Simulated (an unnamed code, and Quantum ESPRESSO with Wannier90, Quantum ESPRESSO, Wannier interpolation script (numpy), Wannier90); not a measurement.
# Do two codes agree on the Hall response of Fe?

Aim: run one cell of Fe through two programs and see how far the Hall conductivities agree.

Program: unnamed code, and Quantum ESPRESSO with Wannier90. Level of theory: PBEsol, plane waves, spinors with spin–orbit coupling; Wannier interpolation. Results are calculated unless marked as measured.

**What experiment says.** Anomalous Hall conductivity: 1032 S/cm (counted along the magnetisation); bulk iron, as quoted in X. Wang, D. Vanderbilt, J. R. Yates and I. Souza, arXiv:0708.0858 (2007), Table II.

Report form: the programs' logs are mostly left out.

The database entry behind the starting cell differs from later determinations by our own check (an axis about 0.7 % long against later determinations), so it need not match the best structure at ambient conditions.

## Step 1: The structure

Symmetry: Im-3m, No. 229, cubic system. Conventional cell: a = 2.886 Å, b = 2.886 Å, c = 2.886 Å, α = 90.00°, β = 90.00°, γ = 90.00°. Nearest to Fe lie 8 Fe at 2.50 Å.

Structure file:

```cif
data_structure
_symmetry_space_group_name_H-M 'Im-3m'
_symmetry_Int_Tables_number 229
_cell_length_a 2.8860
_cell_length_b 2.8860
_cell_length_c 2.8860
_cell_angle_alpha 90.000
_cell_angle_beta 90.000
_cell_angle_gamma 90.000
_cell_volume 24.04
loop_
_atom_site_label
_atom_site_type_symbol
_atom_site_symmetry_multiplicity
_atom_site_Wyckoff_symbol
_atom_site_fract_x
_atom_site_fract_y
_atom_site_fract_z
_atom_site_occupancy
Fe1 Fe 2 a 0.00000 0.00000 0.00000 1
```

The cell is taken from the Crystallography Open Database. 

## Step 2: Self-consistent run, the unnamed code

Anomalous and spin Hall currents need spin–orbit coupling here, so the states are spinors from the start. The run fixes the density and the energy scale for the windows of the Wannier step. With the coupling on, the direction of the moments lowers the symmetry and decides which components may be finite. A path through the zone is solved too, as a test for the model.

Starting order: parallel moments, majority spin along (0.00, 0.00, 1.00).

Input file input.yaml:

```yaml
crystal:
  lattice:
    - [-1.443, 1.443, 1.443]
    - [1.443, -1.443, 1.443]
    - [1.443, 1.443, -1.443]
  atoms:
    - { symbol: Fe, position: [0.0, 0.0, 0.0], spin: 2.8, spin_axis: [0.0, 0.0, 1.0] }
kpoints:
  mp_grid: { grid: [10, 10, 10] }
  band_path:
    path:
      - [0.0, 0.0, 0.0]
      - [0.5, -0.5, 0.5]
      - [0.0, 0.0, 0.5]
      - [0.0, 0.0, 0.0]
      - [0.25, 0.25, 0.25]
      - [0.5, -0.5, 0.5]
    npoints: 15
scf:
  occupations: { method: fermi_dirac, width: 0.05 }
  n_extra_bands: 12
  max_iter: 120
hamiltonian:
  xc: pbesol
  pseudopotentials: { kind: nc_fr }
magnetization:
  noncollinear: true
  spin_orbit: true
basis:
  ecutwfc: 980.0
output:
  write_bands: true
  eigenvalues: true
checkpoint:
  write: ck
```

Run with:

```bash
dft run input.yaml --threads 2 --pin off --max-ram 6144MiB --backend cpu --events-out ev --progress --plain --runs-dir out
```

It took 19 s on 2 threads of Arm Neoverse V2, shared host; peak memory 0.4 GiB; 38 s of CPU time.

This step gave:

```
Fermi energy  : 17.11 eV
magnetization : 2.261 μB
```

The run ends ferromagnetic, in the typed pattern.

The cutoff lies under the one recommended for these potentials, to save time; total energies need not be converged at it.

## Step 3: Overlaps and projections

The dense sums are done on a tight-binding model made from this coarse mesh. The frozen window covers the Fermi energy, where the model has to be best; the outer window reaches high to give the trial orbitals states to project on.

Trial orbitals: Fe 4s, Fe 4p and Fe 3d (18 spinor functions). The windows are counted from the Fermi energy of the run before: outer to 47.4 eV above it, frozen to 3.0 eV.

input.yaml, the sections that differ from step 2:

```yaml
kpoints:
  mp_grid: { grid: [10, 10, 10] }
checkpoint:
  read: ck
  post_process_only: true
output:
  wannier:
    kmesh: [7, 7, 7]
    projections:
      - { species: Fe, l: s, shell: 4 }
      - { species: Fe, l: p, shell: 4 }
      - { species: Fe, l: d, shell: 3 }
    seedname: w
    disentanglement: { window: [8.8, 64.52], frozen_window: [8.8, 20.11] }
# crystal, scf, hamiltonian, magnetization, basis: as in step 2
```

Wall time 36 s (2 threads); peak memory 1.1 GiB.

The run warns that some states missed the solver's threshold; the test on the path below shows whether that reached the model.

The run wrote the overlaps, projections and energies for the next step.

## Step 4: Interpolation on dense meshes

The Berry curvature peaks sharply where spin–orbit coupling splits states near the Fermi energy, so the sum is repeated on finer meshes, and a temperature smooths the occupation step.

A script picks the subspace from the projections, lowers the spread by a short descent, and takes spin and orbital operators from the orthonormalised projections. Pairs of states closer than 0.02 eV are damped in the spin and orbital sums (the key broadening serves the optics alone). Meshes are rounded to multiples of the Wannier mesh, and the results are averaged over the point group, which imposes its zeros and equalities. The tops of the windows are set anew from the energies on the Wannier mesh. The key l_leaves_out drops the listed p shells from the orbital operator. Vectors are given as (σ_yz, σ_zx, σ_xy). The axis is that of the majority spin, which the programs print as a positive magnetization (up less down electrons); the magnetic moment of electrons points against their spin, so papers that count along it give the other sign.

Input file berry.in:

```
seed = w
model = projections
fermi_energy = 17.10912
temperature = 300
threads = 2
electrons = 8
moments = -0.000 -0.000 2.240
meshes = 35 35 35  70 70 70  105 105 105
reduce_mesh = true
outer_window = 8.8 61.87
frozen_window = 8.8 20.11
subspace_iterations = 15
spread_steps = 150
start = atomic
l_leaves_out = 2  # p shells of the metals
broadening = 0.1
plane = -0.5 -0.5 -0.0  1 0 0  0 1 0
plane_points = 61
node_window = 0.2
node_mesh = 14
tight_binding_limit = true
bands_file = bands.tsv
path = 0 0 0  0.5 -0.5 0.5  -0 0 0.5  0 0 0  0.25 0.25 0.25  0.5 -0.5 0.5
check_window = 1.5
```

Run with:

```bash
python berry.py berry.in
```

The job ended after 60 s (2 threads; peak memory 0.64 GiB).

The model follows the run's bands within 1.5 eV of the Fermi energy to 7.0 meV r.m.s. and 26 meV at worst, inside the 50 and 400 meV that were set as limits.

On the meshes from coarse to fine the Hall conductivity along the spin axis at 300 K reads -732, -666 and -756 S/cm. The last step changes it by about 12 %, so the sum is not converged.

On the meshes from coarse to fine the spin Hall component z:xy at 300 K reads 74, 66 and 85 (hbar/e) S/cm. The last step changes it by about 22 %, so the sum is not converged.

T = 300 K, mesh [105, 105, 105]. The anomalous Hall conductivity, xy by shift of the Fermi energy, zero at the neutral filling:

```csv
shift of the Fermi energy (eV),"anomalous Hall conductivity, xy (S/cm)"
-1.50,243
-1.35,541
-1.20,-441
-1.05,-1292
-0.95,-1596
-0.80,398
-0.65,255
-0.50,74.9
-0.35,-391
-0.20,-582
-0.05,-838
0.00,-756
0.05,-730
0.20,-5264
0.35,-1057
0.50,-385
0.65,-390
0.80,-372
0.95,-363
1.05,-352
1.20,-394
1.35,-408
1.50,-450
```

T = 300 K, mesh [105, 105, 105]. The spin Hall conductivity, z:xy by shift of the Fermi energy, zero at the neutral filling:

shift of the Fermi energy (eV), spin Hall conductivity, z:xy ((hbar/e) S/cm) and a bar from the least value:
```
    -1.50       -195 ###
    -1.35       -185 ###
    -1.20       -289 
    -1.05         18 ##########
    -0.95        614 ##############################
    -0.80        242 ##################
    -0.65        -75 #######
    -0.50        -10 #########
    -0.35         94 #############
    -0.20        133 ##############
    -0.05         90 #############
     0.00         85 ############
     0.05         65 ############
     0.20         27 ##########
     0.35        -76 #######
     0.50        -92 #######
     0.65        -94 ######
     0.80        -83 #######
     0.95        -63 #######
     1.05        -48 ########
     1.20        -30 #########
     1.35         -6 #########
     1.50         33 ###########
```

## Step 5: Self-consistent run, Quantum ESPRESSO

The second program starts from the same cell and the same pattern of moments (typed as fractions of the valence charge, somewhat larger).

Starting order: parallel moments, majority spin along (0.00, 0.00, 1.00).

Input file scf.in:

```
&control
  calculation = 'scf', prefix = 'w', outdir = './tmp', pseudo_dir = './pseudo'
/
&system
  ibrav = 0, nat = 1, ntyp = 1
  ecutwfc = 77
  occupations = 'smearing', smearing = 'fd', degauss = 0.003675
  nbnd = 29
  noncolin = .true., lspinorb = .true.
  starting_magnetization(1) = 0.262, angle1(1) = 0.0000, angle2(1) = 0.0000
/
&electrons
  conv_thr = 1e-09, mixing_beta = 0.4, mixing_mode = 'plain', electron_maxstep = 100
/
CELL_PARAMETERS angstrom
 -1.44300000 1.44300000 1.44300000
 1.44300000 -1.44300000 1.44300000
 1.44300000 1.44300000 -1.44300000
ATOMIC_SPECIES
 Fe 1.0 Fe.upf
ATOMIC_POSITIONS crystal
 Fe 0.00000000 0.00000000 0.00000000
K_POINTS automatic
 10 10 10 0 0 0
```

Run with:

```bash
OMP_NUM_THREADS=1 mpirun -n 2 pw.x -nk 2 -in scf.in > scf.out
```

This step gave:

- Fermi energy: 17.11 eV
- magnetization: 0, 0, 2.26 μB
- absolute magnetization: 2.41 μB

The run ends ferromagnetic, in the typed pattern.

## Step 6: Non-self-consistent run

This interface needs every point of a uniform mesh, without symmetry, and many empty states for the outer window.

Input file nscf.in:

```
&control
  calculation = 'nscf', prefix = 'w', outdir = './tmp', pseudo_dir = './pseudo', verbosity = 'low'
/
&system
  ibrav = 0, nat = 1, ntyp = 1
  ecutwfc = 77
  occupations = 'smearing', smearing = 'fd', degauss = 0.003675
  nbnd = 46
  noncolin = .true., lspinorb = .true.
  starting_magnetization(1) = 0.262, angle1(1) = 0.0000, angle2(1) = 0.0000
  nosym = .true., noinv = .true.
/
&electrons
  conv_thr = 1e-09, mixing_beta = 0.4, mixing_mode = 'plain', electron_maxstep = 100, diago_full_acc = .true.
/
CELL_PARAMETERS angstrom
 -1.44300000 1.44300000 1.44300000
 1.44300000 -1.44300000 1.44300000
 1.44300000 1.44300000 -1.44300000
ATOMIC_SPECIES
 Fe 1.0 Fe.upf
ATOMIC_POSITIONS crystal
 Fe 0.00000000 0.00000000 0.00000000
K_POINTS crystal
343
 0.0000000000 0.0000000000 0.0000000000 0.00291545
 0.0000000000 0.0000000000 0.1428571429 0.00291545
 0.0000000000 0.0000000000 0.2857142857 0.00291545
 ... (the rest of the uniform mesh)
```

Run with:

```bash
OMP_NUM_THREADS=1 mpirun -n 2 pw.x -nk 2 -in nscf.in > nscf.out
```

## Step 7: The interface to Wannier90

Overlaps between neighbouring points give spreads and the position operator; the spin matrices serve the spin current.

Input file pw2wan.in:

```
&inputpp
  outdir = './tmp', prefix = 'w', seedname = 'w'
  write_mmn = .true., write_amn = .true., write_spn = .true., spn_formatted = .true.
/
```

Run with:

```bash
OMP_NUM_THREADS=1 mpirun -n 2 pw2wannier90.x -in pw2wan.in > pw2wannier90.out
```

## Step 8: Wannier90

The subspace is chosen for smoothness across the zone with the frozen states kept; with no localisation steps the functions are the projections of the trial orbitals on that subspace.

Input file w.win:

```
num_wann = 18
num_bands = 38
exclude_bands = 1-8
dis_win_max = 67.1
dis_froz_max = 20.11
dis_num_iter = 100
dis_conv_tol = 1e-7
dis_mix_ratio = 0.8
num_iter = 0
conv_tol = 1e-6
conv_window = 4
num_print_cycles = 50
guiding_centres = true
spinors = true
spn_formatted = true
write_u_matrices = true
begin projections
f=0.000000,0.000000,0.000000:s;p;d
end projections
begin unit_cell_cart
ang
 -1.44300000 1.44300000 1.44300000
 1.44300000 -1.44300000 1.44300000
 1.44300000 1.44300000 -1.44300000
end unit_cell_cart
begin atoms_frac
Fe 0.00000000 0.00000000 0.00000000
end atoms_frac
mp_grid = 7 7 7
begin kpoints
 0.0000000000 0.0000000000 0.0000000000
 0.0000000000 0.0000000000 0.1428571429
 0.0000000000 0.0000000000 0.2857142857
 ... (the rest of the uniform mesh)
end kpoints
```

Run with:

```bash
OMP_NUM_THREADS=1 mpirun -n 2 wannier90.x w > wannier90.out
```

This step gave:

* gauge-invariant spread: 10.07 Å²
* diagonal spread: 6.24e-5 Å²
* off-diagonal spread: 8.276 Å²
* total spread: 18.35 Å²

Interpolated by postw90 (geninterp) along a path through the zone, the model misses the run's bands near the Fermi energy by 6.5 meV r.m.s. (52 meV at most).

## Step 9: Sums over the zone

The same sums are made on Wannier90's model.

A script takes Wannier90's subspace and gauge as they are, with no iterations of its own, and reads the exact spin matrices. Pairs of states closer than 0.02 eV are damped in the spin and orbital sums (the key broadening serves the optics alone). Meshes are rounded to multiples of the Wannier mesh, and the results are averaged over the point group, which imposes its zeros and equalities. The key l_leaves_out drops the listed p shells from the orbital operator. Vectors are given as (σ_yz, σ_zx, σ_xy). The axis is that of the majority spin, which the programs print as a positive magnetization (up less down electrons); the magnetic moment of electrons points against their spin, so papers that count along it give the other sign.

Input file berry.in:

```
seed = w
model = wannier90
reduce_mesh = true
fermi_energy = 17.10999
temperature = 300
threads = 2
electrons = 8
moments = 0.000 0.000 2.328
meshes = 35 35 35  70 70 70  105 105 105
outer_window = 8.75 67.1
frozen_window = 8.75 20.11
l_leaves_out = 2  # p shells of the metals
broadening = 0.1
plane = -0.5 -0.0 -0.5  1 0 0  0 0 1
plane_points = 61
node_window = 0.2
node_mesh = 14
```

Run with:

```bash
python berry.py berry.in
```

The job ended after 52 s (2 threads; peak memory 0.5 GiB).

The model follows the run's bands within 1.5 eV of the Fermi energy to 6.5 meV r.m.s. and 52 meV at worst, inside the 50 and 400 meV that were set as limits.

On the meshes from coarse to fine the Hall conductivity along the spin axis at 300 K reads -772, -775 and -750 S/cm. The last step changes it by about 3 %.

On the meshes from coarse to fine the spin Hall component z:xy at 300 K reads 84, 63 and 89 (hbar/e) S/cm. The last step changes it by about 29 %, so the sum is not converged.

## Step 10: The two chains compared

Potentials: norm-conserving in the unnamed code, norm-conserving in Quantum ESPRESSO (the same PseudoDojo files). Cutoffs 980 and 1047.6 eV, self-consistent meshes 10×10×10 and 10×10×10, smearing 0.05 and 0.05 eV.

```csv
quantity,unnamed code,Quantum ESPRESSO
Hall conductivity along the spin axis (S/cm),-756,-750
spin Hall conductivity ((hbar/e) S/cm),85,89
"miss along the path near the Fermi energy, r.m.s. (eV)",0.006997,0.0065
```

The runs together. Anomalous Hall conductivity against shift of the Fermi energy, zero at the neutral filling:

```csv
shift of the Fermi energy (eV),unnamed code (S/cm),Quantum ESPRESSO (S/cm)
-1.50,243,237
-1.40,451,462
-1.30,389,399
-1.20,-441,-471
-1.10,-1177,-1105
-1.00,-1634,-1280
-0.90,-1099,-1045
-0.80,398,335
-0.65,255,316
-0.55,344,300
-0.45,-157,-169
-0.35,-391,-390
-0.25,-489,-470
-0.15,-716,-678
-0.05,-838,-803
0.00,-756,-750
0.05,-730,-695
0.15,-1564,-683
0.25,-9548,-360
0.35,-1057,-427
0.45,-384,-399
0.55,-393,-418
0.65,-390,-386
0.80,-372,-369
0.90,-377,-370
1.00,-352,-350
1.10,-366,-368
1.20,-394,-399
1.30,-399,-407
1.40,-419,-422
1.50,-450,-452
```

## Step 11: A check by hand

The volume an atom is 12.02 Å³, and its cube root, d = 2.29 Å, serves as a length scale. One conductance quantum over that length gives (e²/h)/d = 3.874×10⁻⁵ S / 2.29×10⁻⁸ cm = 1692 S/cm. The computed -750 S/cm is -0.44 of that. For a sample with a resistivity of 50 μΩ cm (σ = 2×10⁴ S/cm, a value assumed for the example) the Hall angle would be -750/20000 = -3.8 %.

## Step 12: What came out

| Item | Value |
| --- | --- |
| Hall conductivity along the spin axis, the unnamed code | -756 S/cm |
| Hall conductivity along the spin axis, Quantum ESPRESSO | -750 S/cm |
| spin Hall conductivity, the unnamed code | 85 (hbar/e) S/cm |
| spin Hall conductivity, Quantum ESPRESSO | 89 (hbar/e) S/cm |

In words: The Hall conductivities, -756 and -750, differ by 0.79 % of the larger, which lies inside the last mesh step of the sums (90), so no difference between the programs is shown. The spin Hall conductivities, 85 and 89, differ by 4.5 % of the larger, which lies inside the last mesh step of the sums (26), so no difference between the programs is shown. In doubt for the unnamed code: the Hall value (not converged in the mesh) and the spin Hall value (not converged in the mesh; on the coarsest mesh the averaging over the point group removed a part that isn't small against it). A shift of the Fermi energy by ±0.1 eV moves the largest component of the unnamed-code model between -849 and -730 S/cm. Narrow spikes in the scan can be artefacts of the mesh. In doubt for Quantum ESPRESSO: the spin Hall value (not converged in the mesh; on the coarsest mesh the averaging over the point group removed a part that isn't small against it). Over the scan the two curves (xy) lie furthest apart at a shift of 0.25 eV (-9548 against -360), which is 96 % of the larger curve's peak. Both models are summed by one script on like meshes, so this tests the states and the Wannier functions, not the sum. The spin operators differ too: projected for the unnamed code, exact for Quantum ESPRESSO. postw90, at 0 K, on coarse meshes and at the typed Fermi energy, gives a Hall vector of (-1, -1, -583) S/cm on 21×21×21 and a spin Hall component z:xy of 59.8 on 21×21×21; sums at 0 K on such meshes scatter, so these are rough checks. The self-consistent runs give net moments of 2.26 and 2.26 μB a cell. In the results only the spin Hall component with the spin along the moments is given; where spin–orbit splittings are small, it also hangs on the damping of close pairs (0.02 eV here). Only the intrinsic part is computed; wherever there are carriers, scattering adds side-jump and skew parts of either sign. The typed magnetic state was kept.

Computed beside measured (counted along the magnetisation):

```csv
run,computed (S/cm),measured,ratio
unnamed code,756,1032,0.73
Quantum ESPRESSO,750,1032,0.73
```

How well it matches: The last run gives 0.73 of the measured value, the right size but not more. The cited paper computes 753 S/cm itself, close to the value here, so the miss is not peculiar to this run. The direction of the moments in the measurement isn't matched here. Measured values hold side-jump and skew-scattering parts, disorder and temperature, and differ between samples; the intrinsic part is sensitive to where the functional puts states near the Fermi energy.

[Logs and program files are shortened in this print: banners, set-up blocks, solver, clock and traceback lines can be left out without a mark of their own.]

[Logs are printed without paths, hosts, clocks, repeated set-up lines and the standing remarks that a program may print on its own settings, such as how far it seeks lower states.]

[Hosts, paths, dates, database ids (printed as entryN), source tags and the programs' standing remarks are cut or masked in the printed files.]

[Where a cell is said to come from a database of computed structures, the database is the Materials Project.]

[Lattice constants of own cells that a recipe calls measured were typed without a cited source.]

[This study's Quantum ESPRESSO runs used version 7.5.]
